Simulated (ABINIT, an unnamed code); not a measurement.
# Dysprosium (P6_3/mmc): electron-phonon coupling, part 6 of 6

Aim: phonons of metallic Dysprosium (P6_3/mmc) and how strongly they couple to the electrons.

ABINIT 10.8.3; DFT PBEsol, scalar-relativistic, plane waves, PseudoDojo norm-conserving, 4f in core pseudopotentials (the lanthanide files made for PBE).

So far, electron-phonon coupling constant: step 10 (coupling on the Fermi surface) 1.02; step 11 (integration Gaussian, broadening 0.005 Ha) 0.876; step 12 (integration Gaussian, broadening 0.01 Ha) 0.664. Also logarithmic mean frequency weighted by the coupling (K): step 10 101; step 11 98.2; step 12 98.8.

### Step 14. The same in the unnamed code

A second program on the same cell, potentials, cutoff and meshes tests the implementation of the phonon response, not its convergence. Its couplings are summed in its own way.

This step: DFT PBEsol, scalar-relativistic, plane waves, norm-conserving pseudopotentials, 4f in core (unnamed code).

File input.yaml:

```yaml
crystal:
  lattice:
    - [3.531448315, 0.0, 0.0]
    - [-1.7657241575, 3.0583239529, 0.0]
    - [0.0, 0.0, 5.5456425021]
  atoms:
    - { symbol: Dy, position: [0.3333333333, 0.6666666667, 0.25] }
    - { symbol: Dy, position: [0.6666666667, 0.3333333333, 0.75] }
kpoints:
  mp_grid: { grid: [9, 9, 6] }
hamiltonian:
  xc: pbesol
  pseudopotentials:
    kind: nc
    paw: { Dy: "pseudopotentials/pbe/nc/lanthanide_3plus/Dy.nc.paw" }
    accuracy: standard
scf:
  occupations: { method: gaussian, width: 0.27211 }
output:
  eigenvalues: true
basis:
  ecutwfc: 517.016
phonons:
  method: dfpt
  qmesh: [3, 3, 2]
  temperatures: { t_max: 1000, t_step: 50 }
  qpath:
    path:
      - [[0.0, 0.0, 0.0], [0.5, 0.0, 0.0], [0.33333333, 0.33333333, 0.0], [0.0, 0.0, 0.0], [0.0, 0.0, 0.5], [0.5, 0.0, 0.5], [0.33333333, 0.33333333, 0.5], [0.0, 0.0, 0.5]]
      - [[0.5, 0.0, 0.5], [0.5, 0.0, 0.0]]
      - [[0.33333333, 0.33333333, 0.5], [0.33333333, 0.33333333, 0.0]]
    npoints: 10
  electrical_resistivity: { temperatures: [77, 300], mesh: [18, 18, 12] }
```

On the command line:

```bash
$ dft run input.yaml --threads 4 --pin off --max-ram 16384MiB --backend cpu --events-out ev --progress --plain --runs-dir out
```

Numbers of over 12 decimals in the logs are rounded to 6 here.

Output:

```text
Warning: basis.ecutwfc = 517.016 eV is below the records' recommended 625.861884 eV, and the density's cutoff is lower with it unless basis.ecutrho_ratio is high enough to keep the records' density cutoff: compare with a run at a higher cutoff
Warning: <dir> the record states the generating functional pbe (its physics header spells it `PBE`), which answers neither for hamiltonian.xc's functional nor for the pbesol family's — results may be inconsistent (PPs are generated against a specific XC)
Engine: dft, aarch64-unknown-linux-gnu
Pseudopotentials: kind: nc
Pseudopotential: Dy, nc, valence charge 11, recommended cutoff 625.861884 eV (normal), <dir>
Functional definition: PBEsol
  exchange = pbesol_x
  correlation = pbesol_c
Crystal: 2 atoms, lattice volume = 59.895 Å³
Basis set: ecut = 517.016 eV, 1617 PW (Γ), exchange–correlation on 54×54×96 points (8 copies of the dense FFT grid, shifted against one another)
Bands: 15, of which v1, the nominal top of the filled ones, is band 11 counted from 1 (10 counted from 0)
Symmetry: 24 space group operations
k-points: 48 of 486
Non-local potential: Dy, projectors of the file, l = 0: 2, l = 1: 2, l = 2: 2, l = 3: 1
Initial density: superposition of atomic densities (chi_scale 0.1, normalization cell)
Initial wavefunctions: pseudopotential atomic-orbital guess
Functional: x = pbesol(κ = 0.804, μ = 0.123457), c = pbesol(β = 0.046)
SCF iter   1: F=—  HF=-2356.978733 eV  |F-HF|=—  |Δ(HF+E_count)|=         —  Δρ=1.45e-2  dr2=1.65e-1  ethr=3.10e-3  ⟨swp⟩=5.1  Hψ=3395  notcnv=0
preconditioner: auto → Kerker (q_TF=auto, 2.309 Å⁻¹)  [metal: Δε(μ)=0.050 eV  Ē_g=2.925 eV  σ=0.272 eV  W_gap=0.10  n_scr=10 (ndim 8)  ℏωp=11.8 eV  f_vac=0.000  D(μ)=3.31/eV (n_scr^D=34)]
SCF iter   2: F=—  HF=-2356.934498 eV  |F-HF|=—  |Δ(HF+E_count)|=   4.42e-2  Δρ=8.76e-3  dr2=6.54e-2  ethr=7.49e-4  ⟨swp⟩=2.2  Hψ=1478  notcnv=0
SCF iter   3: F=—  HF=-2356.912490 eV  |F-HF|=—  |Δ(HF+E_count)|=   2.20e-2  Δρ=1.72e-3  dr2=1.01e-3  ethr=2.97e-4  ⟨swp⟩=2.9  Hψ=1453  notcnv=0
SCF iter   4: F=—  HF=-2356.911970 eV  |F-HF|=—  |Δ(HF+E_count)|=   5.20e-4  Δρ=4.68e-4  dr2=1.60e-4  ethr=4.61e-6  ⟨swp⟩=3.3  Hψ=1641  notcnv=0
SCF iter   5: F=—  HF=-2356.911893 eV  |F-HF|=—  |Δ(HF+E_count)|=   7.64e-5  Δρ=3.75e-5  dr2=7.05e-7  ethr=7.28e-7  ⟨swp⟩=3.4  Hψ=1622  notcnv=0
SCF iter   6: F=—  HF=-2356.911892 eV  |F-HF|=—  |Δ(HF+E_count)|=   7.92e-7  Δρ=6.61e-6  dr2=1.54e-8  ethr=3.20e-9  ⟨swp⟩=3.4  Hψ=1591  notcnv=0
SCF iter   7: F=—  HF=-2356.911892 eV  |F-HF|=—  |Δ(HF+E_count)|=   2.33e-9  Δρ=8.02e-7  dr2=4.17e-10  ethr=6.99e-11  ⟨swp⟩=3.2  Hψ=1540  notcnv=0
SCF iter   8: F=-2356.911892 eV  HF=-2356.911892 eV  |F-HF|=4.55e-13  |Δ(HF+E_count)|=  2.30e-10  Δρ=1.15e-7  dr2=7.68e-12  ethr=1.00e-12  ⟨swp⟩=10.5  Hψ=6058  notcnv=0
SCF 1 converged in 8 iterations: F = -2356.911892 eV  dr2 = 7.68e-12
NSCF: frozen V_eff on 48 k-points
WARN: eigensolver did not converge in 2 slots of this pass, the one above among them; of largest residual over every band (k=20): 1 band(s) unlocked (lowest unlocked band 14, counted from 0; max residual 1.98e-4 eV among the unlocked bands, 1.98e-4 eV over every band); of lowest unlocked band (k=4): band 14
NSCF: frozen V_eff on 100 k-points
DFPT response loops at q = (0, 0, 0) (fractional): preconditioner auto → Kerker (q_TF=auto, 2.309 Å⁻¹) (partly filled bands, converged f_vac=0.000); β = 1.00, the filter's whole step (`scf.mixing.beta` (0.50) is not read by the response loops under this deck's `scf.mixing.preconditioner`; to damp them name `kerker` or `kerker_dos`, under which they read `scf.mixing.beta`, and type it under 1.00, their step now; both keys bind the ground state too); Broyden in place of MSR1
NSCF: frozen V_eff on 200 k-points
DFPT response loops at q = (0, 0, -0.5) (fractional): mixed as the last ones told, above
NSCF: frozen V_eff on 360 k-points
DFPT response loops at q = (0, 0.333333, 0) (fractional): mixed as the last ones told, above
NSCF: frozen V_eff on 360 k-points
DFPT response loops at q = (0, 0.333333, -0.5) (fractional): mixed as the last ones told, above
NSCF: frozen V_eff on 360 k-points
DFPT response loops at q = (0.333333, 0.333333, 0) (fractional): mixed as the last ones told, above
NSCF: frozen V_eff on 360 k-points
DFPT response loops at q = (0.333333, 0.333333, -0.5) (fractional): mixed as the last ones told, above
SCF iter   1: F=—  HF=-2356.978733 eV  |F-HF|=—  |Δ(HF+E_count)|=         —  Δρ=1.45e-2  dr2=1.65e-1  ethr=3.10e-3  ⟨swp⟩=5.1  Hψ=3395  notcnv=0
SCF iter   2: F=—  HF=-2356.934498 eV  |F-HF|=—  |Δ(HF+E_count)|=   4.42e-2  Δρ=8.76e-3  dr2=6.54e-2  ethr=7.49e-4  ⟨swp⟩=2.2  Hψ=1478  notcnv=0
SCF iter   3: F=—  HF=-2356.912490 eV  |F-HF|=—  |Δ(HF+E_count)|=   2.20e-2  Δρ=1.72e-3  dr2=1.01e-3  ethr=2.97e-4  ⟨swp⟩=2.9  Hψ=1453  notcnv=0
SCF iter   4: F=—  HF=-2356.911970 eV  |F-HF|=—  |Δ(HF+E_count)|=   5.20e-4  Δρ=4.68e-4  dr2=1.60e-4  ethr=4.61e-6  ⟨swp⟩=3.3  Hψ=1641  notcnv=0
SCF iter   5: F=—  HF=-2356.911893 eV  |F-HF|=—  |Δ(HF+E_count)|=   7.64e-5  Δρ=3.75e-5  dr2=7.05e-7  ethr=7.28e-7  ⟨swp⟩=3.4  Hψ=1622  notcnv=0
SCF iter   6: F=—  HF=-2356.911892 eV  |F-HF|=—  |Δ(HF+E_count)|=   7.92e-7  Δρ=6.61e-6  dr2=1.54e-8  ethr=3.20e-9  ⟨swp⟩=3.4  Hψ=1591  notcnv=0
SCF iter   7: F=—  HF=-2356.911892 eV  |F-HF|=—  |Δ(HF+E_count)|=   2.33e-9  Δρ=8.02e-7  dr2=4.17e-10  ethr=6.99e-11  ⟨swp⟩=3.2  Hψ=1540  notcnv=0
SCF iter   8: F=-2356.911892 eV  HF=-2356.911892 eV  |F-HF|=4.55e-13  |Δ(HF+E_count)|=  2.45e-10  Δρ=1.15e-7  dr2=7.73e-12  ethr=1.00e-12  ⟨swp⟩=3.0  Hψ=3055  notcnv=0
SCF 2 converged in 8 iterations: F = -2356.911892 eV  dr2 = 7.73e-12
NSCF: frozen V_eff on 48 k-points
NSCF: frozen V_eff on 48 k-points
[...]
SCF converged after 8 iterations
Free energy (F): -2356.911892 eV
Harris-Foulkes:  -2356.911892 eV  (|F-HF|=4.55e-13)
Internal energy: -2356.788138 eV  (E = F + TS)
E sigma→0 (E₀):  -2356.850015 eV
Entropy (-TS):   -0.123754 eV (-61.877 meV/atom)
Fermi energy:    10.808285 eV
--- Per-component energies (eV) ---
  E_band       = -235.448637
  E_kinetic    = 574.971974
  E_local      = -1081.612419  (includes V_loc(G=0)·N_el)
  E_nonlocal   = 47.521557
  E_hartree    = 311.957892
  E_xc         = -589.520754
  E_vxc        = -400.245571  (∫ρ·V_xc dr)
  E_ewald      = -1620.106389
  E_smearing   = -0.123754  (= −TS)
  E_closure    = 0.000000  (closes the sum)
  Σ components = -2356.911892   (vs F -2356.911892, Δ=0.00e0)
--- Band table (eV; the first three rows and the last of 48) ---
  k-point 0: bands = [... 7 lower, -11.8240, 5.6018, 8.5269, 12.3054, 12.6444, 12.6444, 13.0062, 13.3931]
  k-point 1: bands = [... 7 lower, -11.8773, 5.8205, 8.4391, 12.0170, 12.5323, 12.5323, 12.8013, 13.2071]
  k-point 2: bands = [... 7 lower, -11.9018, 6.4276, 8.0398, 11.6722, 12.3057, 12.4426, 12.4426, 12.8411]
  k-point 47: bands = [... 7 lower, -11.9720, 10.1728, 10.1728, 10.4037, 10.4037, 11.4768, 11.4768, 13.8628]
--- Phonons (Γ-DFPT): 2 representative perturbations + reference (Σ response iterations 8) ---
  ASR residual: 1.119e-4 → 0.000e0 eV/Å²; symmetrization residual: 2.842e-14 eV/Å²
  ASR residual per site (eV/Å²): 1.12e-4 1.12e-4
  Γ frequencies (cm⁻¹): 0.00 0.00 0.00 62.27 62.27 108.52
--- Phonons (arbitrary-q DFPT): 6 irreducible q on the 3×3×2 mesh ---
  q = [0.0000, 0.0000, 0.0000] (star 1, of the zone-centre solve; hermiticity 1.62e-14, symmetrization 8.08e-15): -0.00 0.00 0.00 62.27 62.27 108.52
  q = [0.0000, 0.0000, -0.5000] (star 1, 2 solved perturbations in 148 linear systems a pass and spin channel, the states on 100 of 486 k-point pairs; hermiticity 6.82e-14, symmetrization 5.83e-14): 46.06 46.06 46.06 46.06 83.57 83.57
  q = [0.0000, 0.3333, 0.0000] (star 6, 3 solved perturbations on 180 of 486 k-point pairs; hermiticity 3.06e-8, symmetrization 6.63e-14): 49.12 52.64 85.65 88.04 94.61 105.61
  q = [0.0000, 0.3333, -0.5000] (star 6, 3 solved perturbations on 180 of 486 k-point pairs; hermiticity 1.37e-8, symmetrization 2.56e-14): 65.43 65.43 69.24 69.24 102.99 102.99
  q = [0.3333, 0.3333, 0.0000] (star 2, 2 solved perturbations in 256 linear systems a pass and spin channel, the states on 180 of 486 k-point pairs; hermiticity 2.42e-9, symmetrization 2.42e-9): 77.89 77.89 78.10 78.10 94.95 105.02
  q = [0.3333, 0.3333, -0.5000] (star 2, 2 solved perturbations in 256 linear systems a pass and spin channel, the states on 180 of 486 k-point pairs; hermiticity 5.83e-9, symmetrization 8.37e-13): 44.49 44.49 98.75 98.75 104.24 104.24
  sum rule: each row above includes the acoustic sum rule's correction from the zone centre's row sums; it moved no ω² by more than (0.43 cm⁻¹)²
  mesh force constants: q→R imaginary residual 0.00e0; ASR residual 1.119e-4 → 0.000e0 eV/Å²; symmetrization residual 4.996e-16 eV/Å²
  interpolated dispersion: 93 rows × 6 modes
  density of states and harmonic sums: on the 21×21×12 q-mesh, interpolated from the force constants of a 3×3×2 supercell (no non-analytic term)
  largest difference from the sums on the solved wave vectors: F 4.66e-2 eV, S 6.10e-5 and C_V 1.43e-5 eV/K
  zero-point energy: 0.028841 eV/cell   skipped modes (ω ≤ 0): 3   left out of the sums: 9.45e-5 of the cell's modes: C_V's classical limit lies that fraction below 3 k_B per atom; for a crystal, a wire or a layer, F and S can be off by more, and a phonons.interpolated_qmesh denser along its periods is the remedy for the sampling
--- Electrical resistivity: potentials and phonons of a 3×3×2 supercell ---
  scattering by harmonic phonons alone, with no dipole-dipole term; scattering by other electrons, impurities, surfaces and spin disorder is left out, and so is spin–orbit coupling
  the resistivity is that of a variational response, whose dependence on the energy is improved iteratively
  at the Fermi level of each mesh (of a tensor a third of its trace):
           mesh   spin    states/(eV spin)  plasma energy (eV)         λ      λ_tr    ħω_log (meV)
       18×18×12                     1.7242              4.5809    0.8288    0.8865           8.300
          9×9×6                     1.7792              4.4313    0.8513    0.9216           8.319
  resistivity on the deck's mesh, µΩ·cm:
     T (K)       trace/3  mesh converged            xx            yy            zz    lowest order   relaxation time
     77.00      1.1943e1              no      1.4252e1      1.4252e1      7.3265e0        1.2385e1          1.1702e1
    300.00      5.4426e1              no      6.4892e1      6.4892e1      3.3496e1        5.6103e1          5.3329e1
  mean free path at 77 K (of a tensor a third of its trace): 9.29 nm by what each carries, 8.46 by the Fermi surface alone
  Hall coefficient in a weak field at 77 K (a third of the trace): -1.171e-10 m³/C (as a tensor it moves by 11.9 % between the two finest meshes); by each state's relaxation time: -1.177e-10 m³/C; by a constant relaxation time: -9.941e-11 m³/C
  mean free path at 300 K (of a tensor a third of its trace): 2.03 nm by what each carries, 1.86 by the Fermi surface alone
  Hall coefficient in a weak field at 300 K (a third of the trace): -1.135e-10 m³/C (as a tensor it moves by 13.7 % between the two finest meshes); by each state's relaxation time: -1.144e-10 m³/C; by a constant relaxation time: -9.885e-11 m³/C
  the resistivity times a path that all electrons share, by the Fermi surface of the deck's mesh alone (a third of the trace): 1.019e-15 Ω·m²
  not converged in the mesh (λ; λ_tr; the resistivity at 77 K by 17.06 %; the resistivity at 300 K by 16.36 %): between neighbouring meshes, the two finest first, λ moves by 2.71 %, λ_tr by 4.89 % and the resistivity by up to 17.06 %; an estimate, no bound, puts it up to 8.8e-7 % above the Boltzmann equation's exact value after up to 3 iterations (at most 30 are made, fewer where the estimate is under 1.0e-6 % of each spin channel's own resistivity)
  vibrations of 18 cells: unjudged by the run; compare a larger repeat
  the changes of the potential over all sites missed a rigid shift's by 0.00 % (the site terms' by 0.00 %)
  at the force constants' own smearing the fine mesh and the k-points of their solves give squared frequencies that differ by 1.6 % of the larger at the most, at (0, 0, -0.5)
```

Run time: 5 min. Hardware: 4 threads of Arm Neoverse V1, shared host; peak memory 2.5 GiB.

Numbers from this step:

```
sum-rule residual before enforcement                               : 1.12e-4 eV/Å²
mean frequency                                                     : 77.5 cm⁻¹
Debye temperature (second moment)                                  : 150 K
logarithmic mean frequency                                         : 74.1 cm⁻¹
electron-phonon coupling constant                                  : 0.8288
logarithmic mean frequency weighted by the coupling                : 96.3 K
lowest optical zone-centre mode                                    : 62.27 cm⁻¹
lowest mode on the q mesh (acoustic ones at the zone centre apart) : 44.49 cm⁻¹
zero-point energy per atom                                         : 14.42 meV
heat capacity at 300 K                                             : 24.63 J/(mol atoms K)
vibrational entropy at 300 K                                       : 50.89 J/(mol atoms K)
```

The alpha^2 F has structure finer than the step of the table below, so its rows give means over 0.5 meV, whole bins alone (the curve runs from 0.026 to 13.5 meV). Peaks (meV: height): 6.48: 0.64, 9.87: 0.507, 12.35: 0.616, 13.09: 1.16.

Table of alpha^2 F by phonon energy; means over each step:

phonon energy (meV), alpha^2 F and a bar:
```
      0.5       0.00 
      1.0       0.00 
      1.5       0.00 
      2.0       0.00 
      2.5       0.01 
      3.0       0.01 
      3.5       0.02 #
      4.0       0.03 #
      4.5       0.04 #
      5.0       0.06 ##
      5.5       0.11 ####
      6.0       0.37 ##############
      6.5       0.62 #######################
      7.0       0.56 #####################
      7.5       0.51 ###################
      8.0       0.46 #################
      8.5       0.32 ############
      9.0       0.37 ##############
      9.5       0.42 ###############
     10.0       0.44 ################
     10.5       0.35 #############
     11.0       0.37 ##############
     11.5       0.34 ############
     12.0       0.35 #############
     12.5       0.52 ###################
     13.0       0.81 ##############################
```

### Step 15. The two compared: ABINIT PseudoDojo and the unnamed code, PseudoDojo

Numbers from this step:

```
root-mean-square difference             : 0.01 cm⁻¹
largest difference                      : 0.03 cm⁻¹
root-mean-square difference on the path : 0 cm⁻¹
largest difference on the path          : 0.1 cm⁻¹
```

The two runs side by side. Further quantities:

| quantity | ABINIT PseudoDojo | unnamed code, PseudoDojo |
| --- | --- | --- |
| λ | 1.019 | 0.829 |
| ω_log (K) | 101.1 | 96.3 |

The interpolated bands of the two lie on top of each other.

At the solved wavevectors the largest difference (acoustic modes at Γ apart) is 0.03 % of the highest mode; λ differs by 23 %.

### Step 16. Summary of results

- space group after relaxation: P6_3/mmc
- volume per atom: 29.9 Å³
- highest optical zone-centre mode (no LO-TO term): 108.5 cm⁻¹
- lowest optical zone-centre mode: 62.3 cm⁻¹
- q mesh: 3×3×2
- lowest mode on the q mesh (acoustic ones at the zone centre apart): 44.5 cm⁻¹
- zero-point energy per atom: 14.4 meV
- heat capacity at 300 K: 24.6 J/(mol atoms K)
- vibrational entropy at 300 K: 50.9 J/(mol atoms K)
- electron-phonon coupling constant: 1.02
- logarithmic mean frequency weighted by the coupling: 101.1 K
- density of states at the Fermi level: 3.52 states/eV/cell
- imaginary modes on the q mesh: none
- largest difference from the unnamed code, PseudoDojo: 0.03 cm⁻¹

In words: These meshes don't fix the electron-phonon coupling of Dysprosium (P6_3/mmc): λ on the q mesh runs from 0.66 to 1.0 with the way of summing. Dysprosium (P6_3/mmc) is dynamically stable on the 3×3×2 mesh; its spectrum reaches 112 cm⁻¹. At the PBEsol level the optical modes of Dysprosium (P6_3/mmc) at the zone centre run from 62 to 109 cm⁻¹. Along axes with an odd number of divisions the mesh misses the zone-boundary points at one half, where instabilities often lie; those are only interpolated. The base run prints -1.7 GPa, mostly the error of a finite basis; the relaxation, with a smoothed and higher cutoff, had brought the cell to rest. An error of this size shows a cutoff that is short for these files. λ is 1.0 by tetrahedra on the dense mesh and 0.83 by the unnamed code's sums without a broadening; neither is converged in the meshes. ABINIT PseudoDojo and the unnamed code, PseudoDojo agree to 0.03 cm⁻¹ (0.03 % of the highest mode compared) on all solved modes but the acoustic ones at Γ. These are harmonic frequencies at zero temperature: anharmonic shifts and linewidths and thermal expansion are left out. Spin-orbit coupling is left out, which can matter for the heavy elements here. In a metal the frequencies hang on the k mesh and the smearing, most of all near Kohn anomalies. The 4f electrons are frozen in the core as for a trivalent ion, in files made for PBE, so their moments and any magnetic order are left out. The unnamed code warns that the cutoff lies 17 % under the one recommended for these files; agreement at one cutoff is not convergence.

[Host names and launcher messages were left out of these logs when they were recorded.]

[Logs are printed without paths, hosts, clocks, repeated set-up lines and the standing remarks that a program may print on its own settings, such as how far it seeks lower states.]

[Hosts, paths, dates, database ids (printed as entryN), source tags and the programs' standing remarks are cut or masked in the printed files.]
